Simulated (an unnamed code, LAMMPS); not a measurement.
# A frame of amorphous polyacrylonitrile (as short chains C35N11H39) from 300 K (170 atoms): where an added charge goes

Does an extra electron or hole in a frame of amorphous polyacrylonitrile (as short chains C35N11H39) from 300 K (170 atoms) stay spread out, or do the atoms trap it?

Method: Kohn-Sham DFT, PBE+D3(BJ), PAW (set soft_2), plane waves, in the unnamed code.

### 1. Set-up

The cell holds 170 atoms: 70 C, 22 N and 78 H. Its edges and angles: a = 12.033 Å, b = 12.033 Å, c = 12.033 Å, α = 90.0°, β = 90.0°, γ = 90.0°. 2 polyacrylonitrile chains of 11 units with methyl end groups placed at random, at 1.17 g/cm³; overlaps pushed apart, then 20 ps at 800 K with MMFF94 bonds, angles, torsions, charges and radii (Halgren, J. Comput. Chem. 17, 490 (1996)) in harmonic and 12-6 forms. Snapshot after 30 ps at 300 K and fixed volume.

What the set-up can't give: The network of contacts between molecules at the start is that of the classical potential that made the cell, and needn't be the one that DFT or experiment would give. Only the Γ point is sampled, in a cell whose shortest periodic width is 12 Å.

### 2. Single point at the start

The forces at the start show how far the geometry lies from a minimum of this functional.

input.yaml

```yaml
crystal:
  lattice:
    - [12.03282, 0.0, 0.0]
    - [0.0, 12.03282, 0.0]
    - [0.0, 0.0, 12.03282]
  atoms:
    - { symbol: C, position: [0.8422, 0.82161, 0.23676] }
    - { symbol: C, position: [0.88889, 0.94285, 0.23257] }
    - { symbol: C, position: [0.96467, 0.96891, 0.32748] }
    - { symbol: C, position: [0.90955, 0.92993, 0.4274] }
    - { symbol: "N", position: [0.86523, 0.90922, 0.51165] }
    - { symbol: C, position: [0.99108, 0.09202, 0.356] }
    - { symbol: C, position: [0.04419, 0.15719, 0.2594] }
    - { symbol: C, position: [0.96657, 0.167, 0.16119] }
    - { symbol: "N", position: [0.90572, 0.18394, 0.08952] }
    - { symbol: C, position: [0.0841, 0.27637, 0.28981] }
    - { symbol: C, position: [0.15731, 0.2728, 0.38978] }
    - { symbol: C, position: [0.09171, 0.29816, 0.4888] }
    - { symbol: "N", position: [0.03173, 0.31675, 0.56128] }
    - { symbol: C, position: [0.25777, 0.35494, 0.37488] }
    - { symbol: C, position: [0.22619, 0.46826, 0.42588] }
    - { symbol: C, position: [0.23741, 0.46836, 0.55006] }
    - { symbol: "N", position: [0.24761, 0.47783, 0.64472] }
    - { symbol: C, position: [0.31103, 0.5537, 0.37774] }
    - { symbol: C, position: [0.29011, 0.67288, 0.41677] }
    - { symbol: C, position: [0.1792, 0.71005, 0.38969] }
    - { symbol: "N", position: [0.08715, 0.73378, 0.3791] }
    - { symbol: C, position: [0.37839, 0.73762, 0.35787] }
    - { symbol: C, position: [0.39324, 0.85208, 0.4029] }
    - { symbol: C, position: [0.30696, 0.92723, 0.3602] }
    - { symbol: "N", position: [0.24293, 0.98132, 0.31096] }
    - { symbol: C, position: [0.51597, 0.88631, 0.38404] }
    - { symbol: C, position: [0.54856, 0.95118, 0.28497] }
    - { symbol: C, position: [0.52256, 0.88064, 0.18778] }
    - { symbol: "N", position: [0.49441, 0.82883, 0.11059] }
    - { symbol: C, position: [0.49846, 0.06584, 0.2659] }
    - { symbol: C, position: [0.56646, 0.14373, 0.20004] }
    - { symbol: C, position: [0.6612, 0.18287, 0.26919] }
    [... 132 atom lines left out ...]
    - { symbol: H, position: [0.13858, 0.24551, 0.89886] }
    - { symbol: H, position: [0.09191, 0.28494, 0.77167] }
    - { symbol: H, position: [0.28625, 0.33008, 0.80064] }
    - { symbol: H, position: [0.33712, 0.17224, 0.94196] }
    - { symbol: H, position: [0.42976, 0.19695, 0.82883] }
    - { symbol: H, position: [0.34699, 0.08457, 0.8199] }
kpoints:
  mp_grid: { grid: [1, 1, 1] }
hamiltonian:
  xc: pbe
  dispersion: d3bj
scf:
  occupations: { method: fermi_dirac, width: 0.05 }
output:
  forces: true
```

Started as:

```console
$ dft run input.yaml --threads 4 --pin off --max-ram 8192MiB --backend cpu --events-out ev --progress --plain --runs-dir out
```

Numbers of over 12 decimals in the logs are rounded to 6 here.

Log:

```text
Engine: dft, x86_64-unknown-linux-gnu
Pseudopotentials: kind: paw
Pseudopotential: C, paw, valence charge 4, recommended cutoff 420 eV (normal), C.paw
Pseudopotential: N, paw, valence charge 5, recommended cutoff 420 eV (normal), N.paw
Pseudopotential: H, paw, valence charge 1, recommended cutoff 420 eV (normal), H.paw
[... 5 lines on functional and potentials left out ...]
Crystal: 170 atoms, lattice volume = 1742.217 Å³
Basis set: ecut = 420 eV, 34049 PW (Γ), exchange–correlation on 162×162×162 points (8 copies of the dense FFT grid, shifted against one another)
Bands: 404, of which v1, the nominal top of the filled ones, is band 234 counted from 1 (233 counted from 0)
Symmetry: 1 space group operations
Space group: P1 (ITA 1), of the structure as read, at distance tolerance 1.2e-4 Å
k-points: 1
[... 7 lines on functional and potentials left out ...]
Initial density: superposition of atomic densities (neutral atoms: chi_scale 0, normalization atom), corrected by the library's trained network
Initial wavefunctions: pseudopotential atomic-orbital guess
Functional: x = pbe(κ = 0.804, μ = 0.219515), c = pbe(β = 0.066725)
SCF iter   1: F=—  HF=-27249.955453 eV  |F-HF|=—  |Δ(HF+E_count)|=         —  Δρ=5.34e-3  dr2=1.08e0  ethr=1.77e-3  ⟨swp⟩=6.0  Hψ=1858  notcnv=0  defer=49
preconditioner: auto → Resta (q_TF=auto, 2.192 Å⁻¹)  ε∞=2.6  [insulator: Δε(μ)=5.698 eV  Ē_g=15.075 eV  σ=0.050 eV  W_gap=1.00  n_scr=304 (ndim 8)  ℏωp=19.2 eV  f_vac=0.186  D(μ)=0.00/eV (n_scr^D=0)  ε∞_Penn≈2.6]
SCF iter   2: F=—  HF=-27249.789074 eV  |F-HF|=—  |Δ(HF+E_count)|=   1.66e-1  Δρ=3.02e-3  dr2=2.44e-1  ethr=2.30e-4  ⟨swp⟩=3.0  Hψ=705  notcnv=0  defer=162
SCF iter   3: F=—  HF=-27249.760903 eV  |F-HF|=—  |Δ(HF+E_count)|=   2.82e-2  Δρ=1.77e-3  dr2=1.01e-1  ethr=5.21e-5  ⟨swp⟩=2.0  Hψ=484  notcnv=0  defer=29
automatic band count: iteration 3 solves 271 bands in place of 404: the levels show a gap, and the empty bands left out lie too high to hold charge; the band table lists the bands solved (type scf.n_extra_bands for more)
SCF iter   4: F=—  HF=-27249.744042 eV  |F-HF|=—  |Δ(HF+E_count)|=   1.69e-2  Δρ=6.31e-4  dr2=1.13e-2  ethr=2.16e-5  ⟨swp⟩=2.0  Hψ=470  notcnv=0  defer=29
SCF iter   5: F=—  HF=-27249.742053 eV  |F-HF|=—  |Δ(HF+E_count)|=   1.99e-3  Δρ=2.82e-4  dr2=1.81e-3  ethr=2.41e-6  ⟨swp⟩=2.0  Hψ=541  notcnv=0  defer=29
SCF iter   6: F=—  HF=-27249.742154 eV  |F-HF|=—  |Δ(HF+E_count)|=   1.01e-4  Δρ=2.32e-4  dr2=1.22e-3  ethr=3.86e-7  ⟨swp⟩=2.0  Hψ=475  notcnv=0  defer=29
SCF iter   7: F=—  HF=-27249.741983 eV  |F-HF|=—  |Δ(HF+E_count)|=   1.71e-4  Δρ=4.63e-5  dr2=3.81e-5  ethr=2.60e-7  ⟨swp⟩=2.0  Hψ=471  notcnv=0  defer=29
SCF iter   8: F=—  HF=-27249.744851 eV  |F-HF|=—  |Δ(HF+E_count)|=   2.87e-3  Δρ=2.06e-5  dr2=8.74e-6  ethr=8.14e-9  ⟨swp⟩=2.0  Hψ=471  notcnv=0  defer=29
SCF iter   9: F=—  HF=-27249.744851 eV  |F-HF|=—  |Δ(HF+E_count)|=   1.78e-7  Δρ=1.11e-5  dr2=2.51e-6  ethr=1.87e-9  ⟨swp⟩=2.0  Hψ=475  notcnv=0  defer=29
SCF iter  10: F=—  HF=-27249.744851 eV  |F-HF|=—  |Δ(HF+E_count)|=   4.10e-8  Δρ=2.86e-6  dr2=1.79e-7  ethr=5.37e-10  ⟨swp⟩=2.0  Hψ=470  notcnv=0  defer=29
SCF iter  11: F=-27249.744851 eV  HF=-27249.744851 eV  |F-HF|=2.22e-8  |Δ(HF+E_count)|=   7.04e-8  Δρ=1.53e-6  dr2=5.13e-8  ethr=2.14e-11  ⟨swp⟩=4.0  Hψ=891  notcnv=0
SCF 1 converged in 11 iterations: F = -27249.744851 eV  dr2 = 5.13e-8
  greatest PAW one-centre occupation: 0.846 electrons in one spin orbital (limit 2), on the N atom at site 105 (counted from 0), in its partial waves of l = 0
SCF converged after 11 iterations
Free energy (F): -27249.744851 eV
Harris-Foulkes:  -27249.744851 eV  (|F-HF|=2.22e-8)
Internal energy: -27249.744851 eV  (E = F + TS)
E sigma→0 (E₀):  -27249.744851 eV
Fermi energy:    1.453459 eV
--- Per-component energies (eV) ---
  E_band       = -3260.634783
  E_kinetic    = 10250.251801
  E_local      = -30048.955215  (includes V_loc(G=0)·N_el)
  E_nonlocal   = 3104.143049
  E_hartree    = 10541.320024
  E_xc         = -5349.675169
  E_vxc        = -6692.953545  (∫ρ·V_xc dr)
  E_paw        = -9800.960547  (= ΣΔE_a)
  E_vpaw       = -955.655844  (= ΣTr[D̂ρ^β])
  E_aug_tail   = -0.105485  (compensation charges beyond the density's cutoff)
  E_ewald      = -5934.042207
  E_disp       = -11.721102  (pairwise vdW)
  E_smearing   = -0.000000  (= −TS)
  E_closure    = 0.000000  (closes the sum)
  Σ components = -27249.744851   (vs F -27249.744851, Δ=0.00e0)
--- Forces (eV/Å), atoms counted from 1 ---
  atom   1  C      0.19283752     0.08261986     1.73206270
  atom   2  C     -1.57810015    -0.33877615    -2.64351513
  atom   3  C      0.04782766     0.00568564     0.57053723
  atom   4  C     -0.24558489    -0.49426516     1.68837847
  atom   5  N      0.35291557     0.12086507    -0.84063469
  atom   6  C     -0.19520201    -0.35139356    -0.09364624
  atom   7  C     -0.41285426    -0.10579464    -0.65320372
  atom   8  C      1.57287309    -0.08822128     2.20015808
  atom   9  N     -0.89515210     0.10244116    -1.15738816
  atom  10  C     -1.41550730    -1.38650584    -0.83228924
  atom  11  C      1.71837745    -0.08831183    -0.02133610
  atom  12  C      0.58302148    -0.68776201    -0.88928555
  atom  13  N     -0.64602607     0.27155291     0.69891329
  atom  14  C     -2.42497645     0.30804555    -0.35016017
[...]
atom 169  H      0.44394871    -0.14311780     0.33352215
  atom 170  H     -0.45848501    -1.33883800    -0.33202256
  max |Σ_I F_I| component: 4.59e-5 eV/Å
```

Elapsed: 11 s, on 4 threads of Intel Xeon Platinum 8488C (Sapphire Rapids), shared host; peak memory 2.2 GiB; 41 s of CPU time.

The r.m.s. force at the start is 0.97 eV/Å.

### 3. Relaxation

With the cell held, the atoms are moved downhill towards a nearby minimum.

input.yaml

```yaml
crystal:
  lattice:
    - [12.03282, 0.0, 0.0]
    - [0.0, 12.03282, 0.0]
    - [0.0, 0.0, 12.03282]
  atoms:
    [... the 170 atom lines of step 2 ...]
kpoints:
  mp_grid: { grid: [1, 1, 1] }
hamiltonian:
  xc: pbe
  dispersion: d3bj
scf:
  occupations: { method: fermi_dirac, width: 0.05 }
output:
  forces: true
relax:
  f_tol: 0.05
  max_steps: 120
```

Log:

```text
[...]
Crystal: 170 atoms, lattice volume = 1742.217 Å³
Basis set: ecut = 420 eV, 34049 PW (Γ), exchange–correlation on 162×162×162 points (8 copies of the dense FFT grid, shifted against one another)
Bands: 404, of which v1, the nominal top of the filled ones, is band 234 counted from 1 (233 counted from 0)
Symmetry: 1 space group operations
[...]
k-points: 1
[...]
SCF iter   1: F=—  HF=-27249.955453 eV  |F-HF|=—  |Δ(HF+E_count)|=         —  Δρ=5.34e-3  dr2=1.08e0  ethr=1.77e-3  ⟨swp⟩=6.0  Hψ=1858  notcnv=0  defer=49
[...]
SCF iter   8: F=-27249.744847 eV  HF=-27249.744851 eV  |F-HF|=3.62e-6  |Δ(HF+E_count)|=   1.50e-5  Δρ=1.97e-5  dr2=7.95e-6  ethr=7.58e-9  ⟨swp⟩=3.0  Hψ=875  notcnv=0
SCF 1 converged in 8 iterations: F = -27249.744847 eV  dr2 = 7.95e-6
[...]
relax step   1: F+E_penalty+E_count = -27249.74484692 eV  Δ(F+E_penalty+E_count) = +0.000e0 eV  max|allowed force component| = 4.572e0 eV/Å  Δτ_max = 0.0000 Å  (8 SCF iters, dr2 threshold 6.25e-5 eV, accepted)
[...]
relax step   2: F+E_penalty+E_count = -27254.85586309 eV  Δ(F+E_penalty+E_count) = -5.111e0 eV  max|allowed force component| = 1.532e0 eV/Å  Δτ_max = 0.2000 Å  (7 SCF iters, dr2 threshold 1.00e-4 eV, accepted)
[...]
relax step   3: F+E_penalty+E_count = -27255.73786648 eV  Δ(F+E_penalty+E_count) = -8.820e-1 eV  max|allowed force component| = 3.992e-1 eV/Å  Δτ_max = 0.1924 Å  (7 SCF iters, dr2 threshold 1.00e-4 eV, accepted)
relax step   4: F+E_penalty+E_count = -27255.99192090 eV  Δ(F+E_penalty+E_count) = -2.541e-1 eV  max|allowed force component| = 1.677e-1 eV/Å  Δτ_max = 0.2000 Å  (8 SCF iters, dr2 threshold 1.08e-5 eV, accepted)
relax step   5: F+E_penalty+E_count = -27256.11136893 eV  Δ(F+E_penalty+E_count) = -1.194e-1 eV  max|allowed force component| = 1.404e-1 eV/Å  Δτ_max = 0.1912 Å  (11 SCF iters, accepted)
relax step   6: F+E_penalty+E_count = -27256.15620150 eV  Δ(F+E_penalty+E_count) = -4.483e-2 eV  max|allowed force component| = 1.801e-1 eV/Å  Δτ_max = 0.1347 Å  (8 SCF iters, dr2 threshold 3.47e-6 eV, accepted)
relax step   7: F+E_penalty+E_count = -27256.17918632 eV  Δ(F+E_penalty+E_count) = -2.298e-2 eV  max|allowed force component| = 1.394e-1 eV/Å  Δτ_max = 0.0594 Å  (7 SCF iters, dr2 threshold 2.27e-5 eV, accepted)
relax step   8: F+E_penalty+E_count = -27256.19606270 eV  Δ(F+E_penalty+E_count) = -1.688e-2 eV  max|allowed force component| = 7.133e-2 eV/Å  Δτ_max = 0.0715 Å  (7 SCF iters, dr2 threshold 1.16e-5 eV, accepted)
relax step   9: F+E_penalty+E_count = -27256.20594059 eV  Δ(F+E_penalty+E_count) = -9.878e-3 eV  max|allowed force component| = 9.219e-2 eV/Å  Δτ_max = 0.0884 Å  (10 SCF iters, accepted)
relax step  10: F+E_penalty+E_count = -27256.21053199 eV  Δ(F+E_penalty+E_count) = -4.591e-3 eV  max|allowed force component| = 6.156e-2 eV/Å  Δτ_max = 0.0445 Å  (9 SCF iters, accepted)
[...]
relax step  11: F+E_penalty+E_count = -27256.21285168 eV  Δ(F+E_penalty+E_count) = -2.320e-3 eV  max|allowed force component| = 3.460e-2 eV/Å  Δτ_max = 0.0316 Å  (8 SCF iters, accepted)
SCF converged after 8 iterations
Free energy (F): -27256.212852 eV
[...]
Internal energy: -27256.212852 eV  (E = F + TS)
E sigma→0 (E₀):  -27256.212852 eV
Fermi energy:    1.462336 eV
[...]
--- Forces (eV/Å), atoms counted from 1 ---
  atom   1  C      0.00690786     0.00433346     0.00830305
  atom   2  C     -0.00883955    -0.00251366    -0.00893266
  atom   3  C      0.00315632     0.00228198    -0.00780042
  atom   4  C     -0.00024499     0.00404508    -0.00785989
  atom   5  N      0.00444545     0.00100067     0.00376255
  atom   6  C     -0.00519173     0.00315915     0.01534684
  atom   7  C      0.00569145     0.00055710    -0.02795184
  atom   8  C      0.00003045     0.01481748     0.00475557
  atom   9  N      0.01003710    -0.00865506     0.00787618
  atom  10  C     -0.01007570    -0.01079624    -0.00266978
  atom  11  C      0.02290247    -0.00013333     0.01486497
  atom  12  C     -0.03460272     0.00146543    -0.02947654
  atom  13  N      0.01672803     0.00378957     0.02329971
  atom  14  C      0.01130083     0.00870393    -0.00140971
[...]
atom 169  H      0.00012560     0.00091041    -0.00218523
  atom 170  H     -0.00063028     0.00590093     0.00234346
  max |Σ_I F_I| component: 1.50e-5 eV/Å
--- Relaxed structure (11 steps of the walk, 11 accepted, 0 SCFs on fresh bases) ---
  F+E_penalty+E_count = -27256.21285168 eV   max|allowed force component| = 3.460e-2 eV/Å
  atoms:
    - { symbol: C, position: [0.830495, 0.805008, 0.239008] }
    - { symbol: C, position: [0.866087, 0.926695, 0.238977] }
    - { symbol: C, position: [0.939664, 0.959514, 0.338846] }
    - { symbol: C, position: [0.890261, 0.924178, 0.444217] }
[...]
- { symbol: H, position: [0.350978, 0.071060, 0.824471] }
```

It took 100 s on 4 threads; peak memory 2.2 GiB; 6.1 min of CPU time.

The relaxation converged after 11 steps, 6.47 eV below its start, with a largest force component of 0.035 eV/Å.

(Continued in part 2 of 4.)

[Logs are printed without paths, hosts, clocks, repeated set-up lines and the standing remarks that a program may print on its own settings, such as how far it seeks lower states.]

[Hosts, paths, dates, database ids (printed as entryN), source tags and the programs' standing remarks are cut or masked in the printed files.]

[The MMFF94 radii named for the starting cell were scaled by 0.96; in molecules described by MMFF94, hydrogen bound to N, O or S took a small fixed 12-6 site in their place.]
